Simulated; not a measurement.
**V_Ca (−2) in a 64-atom cell of CaO (Fm-3m)**

Aim: the structure, spin and electronic states of V_Ca in CaO (Fm-3m) with charge −2. The model is a cell of 64 host atoms with 1 Ca taken out.

Calculated with an electronic-structure code; plane-wave PAW DFT, r2SCAN; relaxation and single points of a defect supercell at fixed charge in a uniform background.

## Step 1: The structure

The cell holds 63 atoms: 31 Ca and 32 O. Cell: a = 9.591 Å, b = 9.591 Å, c = 9.591 Å, α = 90.0°, β = 90.0°, γ = 90.0°. It derives from CaO (space group Fm-3m). Nearest the centre at fractional (0.500, 0.500, 0.500): O61 at 2.40 Å, O62 at 2.40 Å, O31 at 2.40 Å, O46 at 2.40 Å, O53 at 2.40 Å, O60 at 2.40 Å, Ca59 at 3.39 Å, Ca28 at 3.39 Å. The cell carries charge −2.

Screening for the image-charge correction: ε∞ = 3.85, ε0 = 16.67, computed on the host (DFPT, PBEsol, on the r2SCAN cell), and a cell off the functional's own equilibrium shifts the ionic part.

The cell's shortest repeat is 9.6 Å.

## Step 2: Relaxing the atoms, r2SCAN

Each atom starts 0.05 Å or so off its site in a random direction: a symmetric start keeps its symmetry, and would miss off-centre moves and Jahn–Teller distortions. Forces are taken at one point at (¼, ¼, ¼). The cell holds 2 electrons more than the neutral one, with a uniform background that keeps it neutral on the whole.

File qm2.relax/input.yaml:

```yaml
crystal:
  lattice:
    - [9.59076955, 0.0, 0.0]
    - [0.0, 9.59076955, 0.0]
    - [0.0, 0.0, 9.59076955]
  atoms:
    - { symbol: Ca, position: [0.0, 0.0, 0.0] }
    - { symbol: Ca, position: [0.0, 0.25, 0.25] }
    - { symbol: Ca, position: [0.25, 0.0, 0.25] }
    - { symbol: Ca, position: [0.25, 0.25, 0.0] }
    - { symbol: O, position: [0.0, 0.0, 0.25] }
    - { symbol: O, position: [0.0, 0.25, 0.0] }
    - { symbol: O, position: [0.25, 0.0, 0.0] }
    - { symbol: O, position: [0.25, 0.25, 0.25] }
    - { symbol: Ca, position: [0.0, 0.0, 0.5] }
    - { symbol: Ca, position: [0.0, 0.25, 0.75] }
    - { symbol: Ca, position: [0.25, 0.0, 0.75] }
    - { symbol: Ca, position: [0.25, 0.25, 0.5] }
    - { symbol: O, position: [0.0, 0.0, 0.75] }
    - { symbol: O, position: [0.0, 0.25, 0.5] }
    - { symbol: O, position: [0.25, 0.0, 0.5] }
    - { symbol: O, position: [0.25, 0.25, 0.75] }
    - { symbol: Ca, position: [0.0, 0.5, 0.0] }
    - { symbol: Ca, position: [0.0, 0.75, 0.25] }
    - { symbol: Ca, position: [0.25, 0.5, 0.25] }
    - { symbol: Ca, position: [0.25, 0.75, 0.0] }
    - { symbol: O, position: [0.0, 0.5, 0.25] }
    - { symbol: O, position: [0.0, 0.75, 0.0] }
    - { symbol: O, position: [0.25, 0.5, 0.0] }
    - { symbol: O, position: [0.25, 0.75, 0.25] }
    - { symbol: Ca, position: [0.0, 0.5, 0.5] }
    - { symbol: Ca, position: [0.0, 0.75, 0.75] }
    - { symbol: Ca, position: [0.25, 0.5, 0.75] }
    - { symbol: Ca, position: [0.25, 0.75, 0.5] }
    - { symbol: O, position: [0.0, 0.5, 0.75] }
    - { symbol: O, position: [0.0, 0.75, 0.5] }
    - { symbol: O, position: [0.25, 0.5, 0.5] }
    - { symbol: O, position: [0.25, 0.75, 0.75] }
    - { symbol: Ca, position: [0.5, 0.0, 0.0] }
    - { symbol: Ca, position: [0.5, 0.25, 0.25] }
    - { symbol: Ca, position: [0.75, 0.0, 0.25] }
    - { symbol: Ca, position: [0.75, 0.25, 0.0] }
    - { symbol: O, position: [0.5, 0.0, 0.25] }
    - { symbol: O, position: [0.5, 0.25, 0.0] }
    - { symbol: O, position: [0.75, 0.0, 0.0] }
    - { symbol: O, position: [0.75, 0.25, 0.25] }
    - { symbol: Ca, position: [0.5, 0.0, 0.5] }
    - { symbol: Ca, position: [0.5, 0.25, 0.75] }
    - { symbol: Ca, position: [0.75, 0.0, 0.75] }
    - { symbol: Ca, position: [0.75, 0.25, 0.5] }
    - { symbol: O, position: [0.5, 0.0, 0.75] }
    - { symbol: O, position: [0.5, 0.25, 0.5] }
    - { symbol: O, position: [0.75, 0.0, 0.5] }
    - { symbol: O, position: [0.75, 0.25, 0.75] }
    - { symbol: Ca, position: [0.5, 0.5, 0.0] }
    - { symbol: Ca, position: [0.5, 0.75, 0.25] }
    - { symbol: Ca, position: [0.75, 0.5, 0.25] }
    - { symbol: Ca, position: [0.75, 0.75, 0.0] }
    - { symbol: O, position: [0.5, 0.5, 0.25] }
    - { symbol: O, position: [0.5, 0.75, 0.0] }
    - { symbol: O, position: [0.75, 0.5, 0.0] }
    - { symbol: O, position: [0.75, 0.75, 0.25] }
    - { symbol: Ca, position: [0.5, 0.75, 0.75] }
    - { symbol: Ca, position: [0.75, 0.5, 0.75] }
    - { symbol: Ca, position: [0.75, 0.75, 0.5] }
    - { symbol: O, position: [0.5, 0.5, 0.75] }
    - { symbol: O, position: [0.5, 0.75, 0.5] }
    - { symbol: O, position: [0.75, 0.5, 0.5] }
    - { symbol: O, position: [0.75, 0.75, 0.75] }
  host:
    repeats: [2, 2, 2]
    atoms:
      - { symbol: Ca, position: [0.0, 0.0, 0.0] }
      - { symbol: Ca, position: [0.0, 0.5, 0.5] }
      # ... 6 more atoms of the perfect host
total_charge: -2
basis:
  ecutwfc: 500
  xc_grid: 2
hamiltonian:
  xc: r2scan
  pseudopotentials: { kind: paw, paw: { folder: soft_1 } }
kpoints:
  mp_grid: { grid: [1, 1, 1], shift: [0.25, 0.25, 0.25] }
scf:
  occupations: { method: fixed }
  max_iter: 100
output:
  forces: true
  charged_corrections:
    epsilon: 3.85
    static_epsilon: 16.67
    defect_position: [0.5, 0.5, 0.5]
relax:
  f_tol: 0.02
  max_steps: 80
  random_displacement: { amplitude: 0.05, seed: 8286 }
checkpoint:
  write: "../qm2.relax.run"
  compress: false
  write_wavefunctions: true
  write_every: 100000
```

Run with:

```console
$ dft run input.yaml --threads 4 --pin off --max-ram 15073MiB --backend cpu --events-out ev --progress --plain --runs-dir out
```

Numbers of over 12 decimals in the logs are rounded to 6 here.

The program printed:

```text
[... repeated set-up lines and file paths are left out, and long positions are rounded to six places ...]
Engine: dft, aarch64-unknown-linux-gnu
Pseudopotentials: kind: paw
Pseudopotential: Ca, paw, valence charge 10, recommended cutoff 500 eV (meta_gga), soft_1/Ca.paw
Pseudopotential: O, paw, valence charge 6, recommended cutoff 500 eV (meta_gga), soft_1/O.paw
Functional definition: r2SCAN
  parameter k0 = 0.174
  parameter k1 = 0.065
  parameter a1 = 4.9479
  exchange = r2scan_x(k0 = k0, k1 = k1, a1 = a1)
  correlation = r2scan_c
Crystal: 63 atoms, lattice volume = 882.186 Å³
Basis set: ecut = 500 eV, 22335 PW (Γ), exchange–correlation on 144×144×144 points (8 copies of the dense FFT grid, shifted against one another)
Bands: 315, of which v1, the nominal top of the filled ones, is band 252 counted from 1 (251 counted from 0)
Symmetry: 1 space group operations
k-points: 1
Non-local potential: Ca, projectors of the file, l = 0: 3, l = 1: 2, l = 2: 2
Non-local potential: O, projectors of the file, l = 0: 2, l = 1: 2, l = 2: 1
PAW form: soft (Blöchl's): semilocal exchange-correlation on the pseudo side does not see the compensation charge
PAW frozen core: Ca, regenerated for the run's functional (the file was generated under x = pbe(κ = 0.804, μ = 0.219515), c = pbe(β = 0.066725))
PAW frozen core: O, regenerated for the run's functional (the file was generated under x = pbe(κ = 0.804, μ = 0.219515), c = pbe(β = 0.066725))
PAW one-centre angular grid: Ca, 302 points (default); XC on 160 Gauss nodes
PAW one-centre angular grid: O, 302 points (default); XC on 160 Gauss nodes
Initial density: superposition of atomic densities (chi_scale 0.1, normalization cell, long waves kept (reshape's long-wave potential 0.32 eV rms))
Initial wavefunctions: pseudopotential atomic-orbital guess
Functional: x = r2scan, c = r2scan; τ floored in thin density (d = 2e-4 eV/Å³)
SCF iter   1: F=—  HF=-74768.714745 eV  |F-HF|=—  |Δ(HF+E_count)|=         —  Δρ=9.18e-2  dr2=6.58e1  dr2_τ=1.48e0  ethr=3.10e-3  ⟨swp⟩=6.0  Hψ=983  notcnv=0  defer=60
preconditioner: auto → Resta (q_TF=auto, 2.485 Å⁻¹)  ε∞=3.2  [insulator: Δε(μ)=1.701 eV  Ē_g=17.894 eV  n_scr=250 (ndim 8)  ℏωp=26.3 eV  f_vac=0.001  ε∞_Penn≈3.2]
SCF iter   2: F=—  HF=-74762.955319 eV  |F-HF|=—  |Δ(HF+E_count)|=    5.76e0  Δρ=3.86e-2  dr2=1.45e1  dr2_τ=2.41e0  ethr=3.10e-3  ⟨swp⟩=3.0  Hψ=600  notcnv=0  defer=57
SCF iter   3: F=—  HF=-74762.114432 eV  |F-HF|=—  |Δ(HF+E_count)|=   8.41e-1  Δρ=1.81e-2  dr2=3.15e0  dr2_τ=1.77e-1  ethr=2.88e-3  ⟨swp⟩=2.0  Hψ=441  notcnv=0  defer=60
SCF iter   4: F=—  HF=-74763.360880 eV  |F-HF|=—  |Δ(HF+E_count)|=    1.25e0  Δρ=6.74e-3  dr2=2.98e-1  dr2_τ=4.08e-2  ethr=6.26e-4  ⟨swp⟩=2.0  Hψ=488  notcnv=0  defer=58
SCF iter   5: F=—  HF=-74763.369748 eV  |F-HF|=—  |Δ(HF+E_count)|=   8.87e-3  Δρ=3.57e-3  dr2=1.02e-1  dr2_τ=1.22e-2  ethr=5.92e-5  ⟨swp⟩=2.0  Hψ=441  notcnv=0  defer=60
SCF iter   6: F=—  HF=-74763.357884 eV  |F-HF|=—  |Δ(HF+E_count)|=   1.19e-2  Δρ=5.38e-4  dr2=2.19e-3  dr2_τ=2.08e-4  ethr=2.02e-5  ⟨swp⟩=2.0  Hψ=362  notcnv=0  defer=61
SCF iter   7: F=—  HF=-74763.361243 eV  |F-HF|=—  |Δ(HF+E_count)|=   3.36e-3  Δρ=2.11e-4  dr2=3.52e-4  dr2_τ=3.48e-5  ethr=4.34e-7  ⟨swp⟩=3.0  Hψ=619  notcnv=0  defer=61
SCF iter   8: F=—  HF=-74763.361234 eV  |F-HF|=—  |Δ(HF+E_count)|=   8.42e-6  Δρ=7.27e-5  dr2=4.76e-5  dr2_τ=4.88e-6  ethr=6.98e-8  ⟨swp⟩=2.0  Hψ=386  notcnv=0  defer=61
SCF iter   9: F=-74763.361241 eV  HF=-74763.361240 eV  |F-HF|=1.60e-6  |Δ(HF+E_count)|=   5.69e-6  Δρ=1.58e-5  dr2=3.86e-6  dr2_τ=1.90e-7  ethr=1.98e-9  ⟨swp⟩=5.0  Hψ=886  notcnv=0
SCF 1 converged in 9 iterations: F = -74763.361241 eV  dr2 = 3.86e-6
  greatest PAW one-centre occupation: 0.995 electrons in one spin orbital (limit 2), on the Ca atom at site 10 (counted from 0), in its partial waves of l = 0
relax step   1: F+E_penalty+E_count = -74763.36124138 eV  Δ(F+E_penalty+E_count) = +0.000e0 eV  max|allowed force component| = 2.173e0 eV/Å  Δτ_max = 0.0000 Å  (9 SCF iters, dr2 threshold 1.00e-5 eV, accepted)
[... the SCF cycles and remarks between the steps are left out from here to the last step ...]
relax step   2: F+E_penalty+E_count = -74765.55155439 eV  Δ(F+E_penalty+E_count) = -2.190e0 eV  max|allowed force component| = 4.372e-1 eV/Å  Δτ_max = 0.1906 Å  (7 SCF iters, dr2 threshold 1.00e-4 eV, accepted)
relax step   3: F+E_penalty+E_count = -74765.78232339 eV  Δ(F+E_penalty+E_count) = -2.308e-1 eV  max|allowed force component| = 2.901e-2 eV/Å  Δτ_max = 0.0560 Å  (6 SCF iters, dr2 threshold 1.19e-5 eV, accepted)
SCF iter   1: F=—  HF=-74765.780952 eV  |F-HF|=—  |Δ(HF+E_count)|=         —  Δρ=1.60e-4  dr2=1.57e-4  dr2_τ=2.57e-3  ethr=3.20e-7  ⟨swp⟩=6.0  Hψ=880  notcnv=0  defer=60
SCF iter   2: F=—  HF=-74765.781270 eV  |F-HF|=—  |Δ(HF+E_count)|=   3.18e-4  Δρ=6.99e-5  dr2=3.11e-5  dr2_τ=4.34e-6  ethr=3.11e-8  ⟨swp⟩=2.0  Hψ=588  notcnv=0  defer=60
SCF iter   3: F=—  HF=-74765.782671 eV  |F-HF|=—  |Δ(HF+E_count)|=   1.40e-3  Δρ=3.09e-5  dr2=6.55e-6  dr2_τ=1.04e-6  ethr=6.17e-9  ⟨swp⟩=2.0  Hψ=475  notcnv=0  defer=57
SCF iter   4: F=—  HF=-74765.782671 eV  |F-HF|=—  |Δ(HF+E_count)|=   4.32e-7  Δρ=9.14e-6  dr2=5.55e-7  dr2_τ=8.77e-8  ethr=1.30e-9  ⟨swp⟩=2.0  Hψ=374  notcnv=0  defer=57
SCF iter   5: F=-74765.782671 eV  HF=-74765.782671 eV  |F-HF|=1.16e-9  |Δ(HF+E_count)|=   3.63e-7  Δρ=2.08e-6  dr2=3.20e-8  dr2_τ=7.00e-9  ethr=1.98e-11  ⟨swp⟩=4.0  Hψ=1019  notcnv=0
SCF 4 converged in 5 iterations: F = -74765.782671 eV  dr2 = 3.20e-8
relax step   4: F+E_penalty+E_count = -74765.78267145 eV  Δ(F+E_penalty+E_count) = -3.481e-4 eV  max|allowed force component| = 1.589e-3 eV/Å  Δτ_max = 0.0025 Å  (5 SCF iters, accepted)
NSCF: frozen V_eff on 1 k-points
the band table was solved once a step of the walk had ended and its energy, with any forces and stress, was formed, with the checks that follow a solve (1389 applications of the Hamiltonian). They found nothing against the state; [...]
iter 1 solved again at ethr=6.34e-12 eV; its pass at ethr=3.10e-3 eV (dr2=3.20e-8 eV) is discarded
SCF iter   1: F=—  HF=-74765.782671 eV  |F-HF|=—  |Δ(HF+E_count)|=         —  Δρ=2.08e-6  dr2=3.21e-8  dr2_τ=7.00e-9  ethr=6.34e-12  ⟨swp⟩=1.0  Hψ=877  notcnv=0
SCF iter   2: F=-74765.782671 eV  HF=-74765.782671 eV  |F-HF|=3.96e-9  |Δ(HF+E_count)|=   6.05e-9  Δρ=1.07e-6  dr2=9.37e-9  dr2_τ=8.80e-10  ethr=6.34e-12  ⟨swp⟩=3.0  Hψ=672  notcnv=0
SCF 5 converged in 2 iterations: F = -74765.782671 eV  dr2 = 9.37e-9
NSCF: frozen V_eff on 1 k-points
the band table was solved once a step of the walk had ended and its energy, with any forces and stress, was formed, with the checks that follow a solve (971 applications of the Hamiltonian). They found nothing against the state; [...]
SCF converged after 2 iterations
Free energy (F): -74765.782671 eV
Harris-Foulkes:  -74765.782671 eV  (|F-HF|=3.96e-9)
Internal energy: -74765.782671 eV  (E = F + TS)
E sigma→0 (E₀):  -74765.782671 eV
Fermi energy:    7.303748 eV
--- Per-component energies (eV) ---
  E_band       = -3656.521082
  E_kinetic    = 13423.554316
  E_local      = -28881.397854  (includes V_loc(G=0)·N_el)
  E_nonlocal   = 4436.918783
  E_hartree    = 9687.106601
  E_xc         = -6292.721056
  E_vxc        = -8962.503390  (∫ρ·V_xc dr)
  E_paw        = -32277.319524  (= ΣΔE_a)
  E_vpaw       = -3598.486443  (= ΣTr[D̂ρ^β])
  E_aug_tail   = 0.008581  (compensation charges beyond the density's cutoff)
  E_vtau       = 551.173234  (kinetic-family band-sum trace: ∫τ·v_τ [+ j·A + Jᵃ·Aᵃ] dr)
  E_ewald      = -34854.069770
  E_core_change = -7.862748  (= ΣΔE_core)
  E_smearing   = -0.000000  (= −TS)
  E_closure    = -0.000000  (closes the sum)
  E_deformation_potential = -37.654857  (in the stress; not in F)
  Σ components = -74765.782671   (vs F -74765.782671, Δ=0.00e0)
--- Forces (eV/Å), atoms counted from 1 ---
  atom   1  Ca     0.00090332     0.00005189     0.00156781
  atom   2  Ca     0.00203440     0.00011442     0.00181978
  [... 9 atoms left out ...]
  atom  12  Ca     0.00139178     0.00065273     0.00157365
  [... 6 atoms left out ...]
  atom  19  Ca     0.00104728     0.00002998     0.00200317
  [... 11 atoms left out ...]
  atom  31  O      0.00037950     0.00011323     0.00174745
  [... 10 atoms left out ...]
  atom  42  Ca     0.00158839     0.00042018     0.00181248
  [... 1 atom left out ...]
  atom  44  Ca     0.00114673     0.00059384     0.00190214
  [... 1 atom left out ...]
  atom  46  O      0.00137992    -0.00103550     0.00148724
  [... 6 atoms left out ...]
  atom  53  O      0.00152804     0.00018958    -0.00001879
  [... 6 atoms left out ...]
  atom  60  O      0.00093770     0.00005761     0.00206774
  atom  61  O      0.00138003     0.00090247     0.00121845
  atom  62  O      0.00205818     0.00024731     0.00143040
  [... 1 atom left out ...]
  max |Σ_I F_I| component: 9.84e-2 eV/Å
--- Charged-cell corrections in eV (Makov–Payne, q = -2.000 e, ε = 16.670) ---
  F (periodic)     = -74765.782671  (uncorrected; the corrections below are reported, never added to it)
  E_corr1          = +0.511090  (monopole, q²α_M/2εL)
  F Makov-Payne    = -74765.271581  (F + E_corr1; no measured alignment; for a localised charge, not one spread in a band: unchecked)
  no potential alignment in this run, which stands beside a crystal: run the host's input off dft write-host-input, and read the two finished runs by dft place-levels (neither reads a slab, a wire or a sheet, whose cell leaves a vacuum)
--- Band table (eV) ---
  k-point 0: bands = ["-32.0846", "-32.0581", "-32.0581", "-32.0580", [... 307 left out ...] "15.2626", "15.2626", "15.2898", "15.3179"]
--- Relaxed structure (4 steps of the walk, 4 accepted, 0 SCFs on fresh bases) ---
  F+E_penalty+E_count = -74765.78267145 eV   max|allowed force component| = 1.589e-3 eV/Å
  atoms:
    - { symbol: Ca, position: [-0.000394, -4.958878098468397e-5, -0.000516] }
    - { symbol: Ca, position: [-0.000425, 0.251731, 0.251262] }
    [... 9 atoms left out ...]
    - { symbol: Ca, position: [0.256267, 0.256688, 0.499458] }
    [... 6 atoms left out ...]
    - { symbol: Ca, position: [0.256264, 0.499958, 0.256122] }
    [... 11 atoms left out ...]
    - { symbol: O, position: [0.233227, 0.499920, 0.499354] }
    [... 10 atoms left out ...]
    - { symbol: Ca, position: [0.499556, 0.256652, 0.742664] }
    [... 1 atom left out ...]
    - { symbol: Ca, position: [0.742798, 0.256654, 0.499432] }
    [... 1 atom left out ...]
    - { symbol: O, position: [0.499486, 0.233662, 0.499353] }
    [... 6 atoms left out ...]
    - { symbol: O, position: [0.499490, 0.499924, 0.233094] }
    [... 6 atoms left out ...]
    - { symbol: O, position: [0.499511, 0.499947, 0.765649] }
    - { symbol: O, position: [0.499510, 0.766212, 0.499376] }
    - { symbol: O, position: [0.765783, 0.499943, 0.499366] }
    [... 1 atom left out ...]
```

The job ended after 1.7 min (4 threads of Arm Neoverse V2, shared host; peak memory 2.4 GiB).

The steps of the relaxation:

| step | energy less that of the first step (eV) | largest force component (eV/Å) |
| --- | --- | --- |
| 1 | 0.0000 | 2.1726 |
| 2 | -2.1903 | 0.4372 |
| 3 | -2.4211 | 0.0290 |
| 4 | -2.4214 | 0.0016 |

The atoms that moved most (Å, from the sites as typed, ahead of the random displacement, the mean shift of all atoms taken out):

| atom | dx | dy | dz | length |
| --- | --- | --- | --- | --- |
| O53 | -0.001 | 0.000 | -0.157 | 0.157 |
| O31 | -0.157 | 0.000 | -0.001 | 0.157 |
| O46 | -0.001 | -0.156 | -0.001 | 0.156 |
| O61 | 0.000 | 0.156 | 0.000 | 0.156 |
| O62 | 0.156 | 0.000 | -0.001 | 0.156 |
| O60 | 0.000 | 0.000 | 0.156 | 0.156 |
| Ca58 | -0.065 | 0.000 | -0.065 | 0.092 |
| Ca57 | 0.000 | -0.065 | -0.065 | 0.092 |

The largest force component ends at 0.0016 eV/Å, within the tolerance of 0.02 eV/Å. The energy fell by 2.42 eV, counted from the randomly displaced start.

Neighbours of the ideal centre at the end:

| atom | distance (Å) |
| --- | --- |
| O60 | 2.548 |
| O62 | 2.549 |
| O61 | 2.553 |
| O46 | 2.554 |
| O31 | 2.559 |
| O53 | 2.560 |
| Ca58 | 3.291 |
| Ca57 | 3.294 |
| Ca59 | 3.295 |
| Ca42 | 3.296 |
| Ca44 | 3.297 |
| Ca27 | 3.299 |
| Ca51 | 3.301 |
| Ca28 | 3.303 |
| Ca12 | 3.303 |
| Ca50 | 3.304 |

(Part 1 of 2 ends here.)

[Logs are printed without paths, hosts, clocks, repeated set-up lines and the standing remarks that a program may print on its own settings, such as how far it seeks lower states.]

[Hosts, paths, dates, database ids (printed as entryN), source tags and the programs' standing remarks are cut or masked in the printed files.]

[A defect's name tells the site on which it was built; relaxed atoms can leave that site.]

[For some hosts the program warned that the k-mesh of the response run may be too coarse for force constants and the static dielectric constant; such warnings are not shown here.]
